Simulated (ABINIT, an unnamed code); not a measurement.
**BaZnBO3F (P-6): G0W0 with ABINIT, start to end**

Aim: the G0W0 gap of BaZnBO3F (P-6) on LDA, step by step.

Method: LDA and many-body steps on it, plane waves, in ABINIT 10.8.3.

**1. The starting structure**

The structure is hexagonal, space group P-6 (No. 174). Conventional cell: a = 5.066 Å, b = 5.066 Å, c = 4.280 Å, α = 90.00°, β = 90.00°, γ = 120.00°. Ba has 6 O at 2.80 Å and 3 F at 2.92 Å nearest. Zn has 3 O at 1.94 Å and 2 F at 2.14 Å nearest. B has 3 O at 1.37 Å nearest. Nearest to O lie 1 B at 1.37 Å and 1 Zn at 1.94 Å and 2 Ba at 2.80 Å. Nearest to F lie 2 Zn at 2.14 Å and 3 Ba at 2.92 Å. Farther neighbours and most contacts between anions are not listed.

The cell and positions come from the Crystallography Open Database and are kept as given unless a step says otherwise. Spin-orbit coupling is left out unless a step names it.

**2. Ground state**

This step: ABINIT 10.8.3; DFT, LDA, plane waves, norm-conserving pseudopotentials.

The ground-state density comes first.

Contents of run.abi:

```
acell 3*1.0 Angstrom
rprim 
  5.065789999979 0.000000000005 0.000000000000
  -2.532894999994 4.387102830216 0.000000000000
  0.000000000000 0.000000000000 4.279990000000
ntypat 5
znucl 56 30 5 8 9
natom 7
typat 1 2 3 4 4 4 5
xred 
  0.000000000000 0.000000000000 0.000000000000
  0.333333333333 0.666666666667 0.500000000000
  0.666666666667 0.333333333333 0.500000000000
  0.386200000000 0.313000000000 0.500000000000
  0.926800000000 0.613800000000 0.500000000000
  0.687000000000 0.073200000000 0.500000000000
  0.333333333333 0.666666666667 0.000000000000
pp_dirpath "pseudos"
pseudos "Ba.upf, Zn.upf, B.upf, O.upf, F.upf"
ecut 36
ngkpt 6 6 6
nshiftk 1
shiftk 0 0 0
kptopt 1
chksymbreak 0
nband 36
occopt 1
tolvrs 1e-10
nstep 60
prtwf 0
optforces 0
optstress 0
indata_prefix "in"
outdata_prefix "out"
tmpdata_prefix "tmp"
```

On the command line:

```
> OMP_NUM_THREADS=1 mpirun -n 4 abinit run.abi > log
```

Numbers of over 12 decimals in the logs are rounded to 6 here.

The log of the run:

```text
.Version 10.8.3 of ABINIT. v10.8.2 released Aug 2026.

 Symmetries : space group P-6 (#174); Bravais hP (primitive hexag.)
================================================================================
 Values of the parameters that define the memory need of the present run
     intxc =       0    ionmov =       0      iscf =       7    lmnmax =       6
     lnmax =       6     mgfft =      54  mpssoang =       3    mqgrid =    3001
     natom =       7  nloc_mem =       1    nspden =       1   nspinor =       1
    nsppol =       1      nsym =       6    n1xccc =    2501    ntypat =       5
    occopt =       1   xclevel =       1
-    mband =          36        mffmem =           1         mkmem =           8
       mpw =        6651          nfft =      131220          nkpt =          32
================================================================================
  Rough estimation (10% accuracy) of disk space for files :
================================================================================

--------------------------------------------------------------------------------
------------- Echo of variables that govern the present computation ------------
--------------------------------------------------------------------------------
 -outvars: echo values of preprocessed input variables --------
            acell      1.8897261259E+00  1.8897261259E+00  1.8897261259E+00 Bohr

      chksymbreak           0
             ecut      3.60000000E+01 Hartree
-          fftalg         312

              ixc       -1012
              kpt      0.00000000E+00  0.00000000E+00  0.00000000E+00
                       1.66666667E-01  0.00000000E+00  0.00000000E+00
                       3.33333333E-01  0.00000000E+00  0.00000000E+00
                       5.00000000E-01  0.00000000E+00  0.00000000E+00
                       1.66666667E-01  1.66666667E-01  0.00000000E+00
                       3.33333333E-01  1.66666667E-01  0.00000000E+00
                       5.00000000E-01  1.66666667E-01  0.00000000E+00
                       3.33333333E-01  3.33333333E-01  0.00000000E+00
                       0.00000000E+00  0.00000000E+00  1.66666667E-01
   [... 21 further rows ...]
                       5.00000000E-01  1.66666667E-01  5.00000000E-01
                       3.33333333E-01  3.33333333E-01  5.00000000E-01
         kptrlatt        6    0    0      0    6    0      0    0    6
          kptrlen      4.85280535E+01
P           mkmem           8
            natom           7
            nband          36
            ngfft          54      54      45
             nkpt          32
            nstep          60
             nsym           6
           ntypat           5
              occ      2.000000  2.000000  2.000000  2.000000  2.000000  2.000000
                       2.000000  2.000000  2.000000  2.000000  2.000000  2.000000
                       2.000000  2.000000  2.000000  2.000000  2.000000  2.000000
                       2.000000  2.000000  2.000000  2.000000  2.000000  2.000000
                       2.000000  2.000000  2.000000  2.000000  2.000000  0.000000
                       0.000000  0.000000  0.000000  0.000000  0.000000  0.000000
        optforces           0
        optstress           0
            prtwf           0
            rprim      5.0657900000E+00  5.0000000000E-12  0.0000000000E+00
[...]
spgroup         174

           tolvrs      1.00000000E-10

             xred      0.0000000000E+00  0.0000000000E+00  0.0000000000E+00
[...]
znucl       56.00000   30.00000    5.00000    8.00000    9.00000

================================================================================

 chkinp: Checking input parameters for consistency.

================================================================================
== DATASET  1 ==================================================================
-   mpi_nproc: 4, omp_nthreads: 1 (-1 if OMP is not activated)

--- !DatasetInfo
iteration_state: {dtset: 1, }
dimensions: {natom: 7, nkpt: 32, mband: 36, nsppol: 1, nspinor: 1, nspden: 1, mpw: 6651, }
cutoff_energies: {ecut:  36.0, pawecutdg:  -1.0, }
electrons: {nelect:   5.80000000E+01, charge:   0.00000000E+00, occopt:   1.00000000E+00, tsmear:   1.00000000E-02, }

 Real(R)+Recip(G) space primitive vectors, cartesian coordinates (Bohr,Bohr^-1):
 R(1)=  9.5729557  0.0000000  0.0000000  G(1)=  0.1044609  0.0603106  0.0000000
 R(2)= -4.7864779  8.2904228  0.0000000  G(2)=  0.0000000  0.1206211  0.0000000
 R(3)=  0.0000000  0.0000000  8.0880089  G(3)=  0.0000000  0.0000000  0.1236398
 Unit cell volume ucvol=  6.4189553E+02 bohr^3
 Angles (23,13,12)=  9.00000000E+01  9.00000000E+01  1.20000000E+02 degrees

 getcut: wavevector=  0.0000  0.0000  0.0000  ngfft=  54  54  45
         ecut(hartree)=     36.000   => boxcut(ratio)=   2.01416

--- Pseudopotential description ------------------------------------------------
- Ba Generated using ONCVPSP code by D. R. Hamann
- 56.00000  10.00000  180309                  znucl, zion, pspdat
12 -1012 2 -1 1912                            pspcod,pspxc,lmax,lloc,mmax
     nproj     2     2     2
  pspatm : epsatm=   25.95172157
         --- l  ekb(1:nproj) -->
[...]
pspatm: atomic psp has been read  and splines computed

- Zn Generated using ONCVPSP code by D. R. Hamann
[...]
2   -1.033686
 pspatm: atomic psp has been read  and splines computed

- F Generated using ONCVPSP code by D. R. Hamann
-  9.00000   7.00000  201202                  znucl, zion, pspdat
12 -1012 2 -1 824                             pspcod,pspxc,lmax,lloc,mmax
     nproj     2     2     1
  pspatm : epsatm=    4.94580260
         --- l  ekb(1:nproj) -->
[...]
2   -2.364936
 pspatm: atomic psp has been read  and splines computed

   4.61960088E+03                                ecore*ucvol(ha*bohr**3)
--------------------------------------------------------------------------------

_setup2: Arith. and geom. avg. npw (full set) are    6625.190    6625.175

================================================================================

--- !BeginCycle
iteration_state: {dtset: 1, }
solver: {iscf: 7, nstep: 60, nline: 4, wfoptalg: 0, }
tolerances: {tolvrs: 1.00E-10, }

     iter   Etot(hartree)      deltaE(h)  residm     vres2
 ETOT  1  -303.66252617589    -3.037E+02 2.571E-01 4.086E+04
 ETOT  2  -301.59587176962     2.067E+00 1.891E-01 7.844E+04
 ETOT  3  -313.31266266651    -1.172E+01 3.297E-01 7.522E+03
 ETOT  4  -313.95013085028    -6.375E-01 7.034E-02 4.662E+03
 ETOT  5  -314.17576532057    -2.256E-01 5.878E-02 2.684E+03
 ETOT  6  -314.32862081541    -1.529E-01 3.582E-02 1.449E+03
 ETOT  7  -314.39343041747    -6.481E-02 3.270E-02 8.946E+02
 ETOT  8  -314.49080903364    -9.738E-02 7.441E-03 5.669E+01
 ETOT  9  -314.49642250122    -5.613E-03 1.109E-02 1.051E+01
 ETOT 10  -314.49772344718    -1.301E-03 2.200E-03 5.284E-02
[...]
ETOT 14  -314.49773529358    -1.072E-08 2.850E-04 7.061E-06
 ETOT 15  -314.49773529529    -1.712E-09 5.735E-04 9.274E-08
 ETOT 16  -314.49773529530    -9.550E-12 3.305E-04 3.603E-09
 ETOT 17  -314.49773529529     7.731E-12 9.197E-04 1.332E-10
 ETOT 18  -314.49773529530    -1.091E-11 4.474E-04 5.771E-12

 At SCF step   18       vres2   =  5.77E-12 < tolvrs=  1.00E-10 =>converged.

--- !ResultsGS
iteration_state: {dtset: 1, }
comment   : Summary of ground state results
lattice_vectors:
- [  9.5729557,   0.0000000,   0.0000000, ]
- [ -4.7864779,   8.2904228,   0.0000000, ]
- [  0.0000000,   0.0000000,   8.0880089, ]
lattice_lengths: [   9.57296,    9.57296,    8.08801, ]
lattice_angles: [ 90.000,  90.000, 120.000, ] # degrees, (23, 13, 12)
lattice_volume:   6.4189553E+02
convergence: {deltae: -1.091E-11, res2:  5.771E-12, residm:  4.474E-04, diffor:  0.000E+00, }
etotal    :  -3.14497735E+02
entropy   :   0.00000000E+00
fermie    :   1.15760565E-01
cartesian_stress_tensor: null
pressure_GPa: null
xred      :
- [  0.0000E+00,   0.0000E+00,   0.0000E+00, Ba]
- [  3.3333E-01,   6.6667E-01,   5.0000E-01, Zn]
- [  6.6667E-01,   3.3333E-01,   5.0000E-01,  B]
- [  3.8620E-01,   3.1300E-01,   5.0000E-01,  O]
- [  9.2680E-01,   6.1380E-01,   5.0000E-01,  O]
- [  6.8700E-01,   7.3200E-02,   5.0000E-01,  O]
- [  3.3333E-01,   6.6667E-01,   0.0000E+00,  F]
cartesian_forces: null
force_length_stats: {min: null, max: null, mean: null, }

 Integrated electronic density in atomic spheres:
 ------------------------------------------------
 Atom  Sphere_radius  Integrated_density
[...]
================================================================================

 ----iterations are completed or convergence reached----

 Mean square residual over all n,k,spin=   60.355E-08; max=  44.741E-05
 reduced coordinates (array xred) for    7 atoms
[...]
0.666666666667      0.333333333333      0.500000000000
       0.386200000000      0.313000000000      0.500000000000
       0.926800000000      0.613800000000      0.500000000000
       0.687000000000      0.073200000000      0.500000000000
       0.333333333333      0.666666666667      0.000000000000
 rms dE/dt=  0.0000E+00; max dE/dt=  0.0000E+00; dE/dt below (all hartree)
    1       0.000000000000      0.000000000000      0.000000000000
    2       0.000000000000      0.000000000000      0.000000000000
    3       0.000000000000      0.000000000000      0.000000000000
    4       0.000000000000      0.000000000000      0.000000000000
    5       0.000000000000      0.000000000000      0.000000000000
    6       0.000000000000      0.000000000000      0.000000000000
    7       0.000000000000      0.000000000000      0.000000000000

 cartesian coordinates (angstrom) at end:
    1      0.000000     0.000000     0.000000
    2     -3e-12     2.924735     2.139995
    3      2.532895     1.462368     2.139995
    4      1.163612     1.373163     2.139995
    5      3.140283     2.692804     2.139995
    6      3.294790     0.321136     2.139995
    7     -3e-12     2.924735     0.000000
 length scales=  1.889726125908  1.889726125908  1.889726125908 bohr
              =  1.000000000000  1.000000000000  1.000000000000 angstroms
 prteigrs : about to open file out_EIG
 Fermi (or HOMO) energy (hartree) =   0.11576   Average Vxc (hartree)=  -0.39183
 Eigenvalues (hartree) for nkpt=  32  k points:
 kpt#   1, nband= 36, wtk=  0.00463, kpt=  0.0000  0.0000  0.0000 (reduced coord)
  -4.37642   -2.70942   -2.70905   -2.70905   -0.80892   -0.66316   -0.55770   -0.50234
  -0.50234   -0.26372   -0.26372   -0.25886   -0.11864   -0.07672   -0.07672   -0.04519
  -0.04338   -0.04338   -0.03546   -0.03546   -0.02507    0.00398    0.00398    0.01210
   0.05661    0.06950    0.06950    0.09378    0.09378    0.24768    0.33635    0.36650
   0.36650    0.40521    0.40521    0.40569
 prteigrs : prtvol=0 or 1, do not print more k-points.

--- !EnergyTerms
iteration_state     : {dtset: 1, }
comment             : Components of total free energy in Hartree
kinetic             :  1.50748920250502E+02
hartree             :  1.31713384144485E+02
xc                  : -4.79655380759301E+01
Ewald energy        : -1.61279680519535E+02
psp_core            :  7.19681108194042E+00
local_psp           : -3.39283296596969E+02
non_local_psp       : -5.56283355797958E+01
total_energy        : -3.14497735295302E+02
total_energy_eV     : -8.55791934860677E+03
band_energy         : -3.28320843159130E+01

== END DATASET(S) ==============================================================
================================================================================

 -outvars: echo values of variables after computation  --------
           etotal     -3.1449773530E+02
            nband          36
             nkpt          32
          spgroup         174
 [... the other variables as echoed above ...]

 Calculation completed.
```

Run time: 2.6 min. Hardware: 4 MPI ranks of Arm Neoverse V1, shared host; peak memory 0.47 GiB.

This step gave:

| Property | Result |
| --- | --- |
| total energy | -8557.9193 eV |
| gap | 3.590 eV |
| k of the valence top | 0.3333, 0.3333, 0 |
| k of the conduction bottom | 0, 0, 0 |
| least direct gap | 4.188 eV |

The gap is indirect, with the least direct gap 0.60 eV higher.

[end of part 1 of 3]

[Paths, hosts, dates, memory and timing lines, banners, echoed tables and standing remarks are left out of the program output.]

[Logs are printed without paths, hosts, clocks, repeated set-up lines and the standing remarks that a program may print on its own settings, such as how far it seeks lower states.]

[Runs of the session that timed out or met a known fault of the program may be left out.]

[Hosts, paths, dates, database ids (printed as entryN), source tags and the programs' standing remarks are cut or masked in the printed files.]

[G0W0 gaps are taken among the corrected bands and points alone; a level outside them can change the order at an edge.]

[Where the unnamed code stands beside ABINIT at settings called matched, ABINIT's density can come from a denser mesh and the files from another edition; pairs whose starting gaps differed by over 0.03 eV were left out, so agreement reads better than it is.]
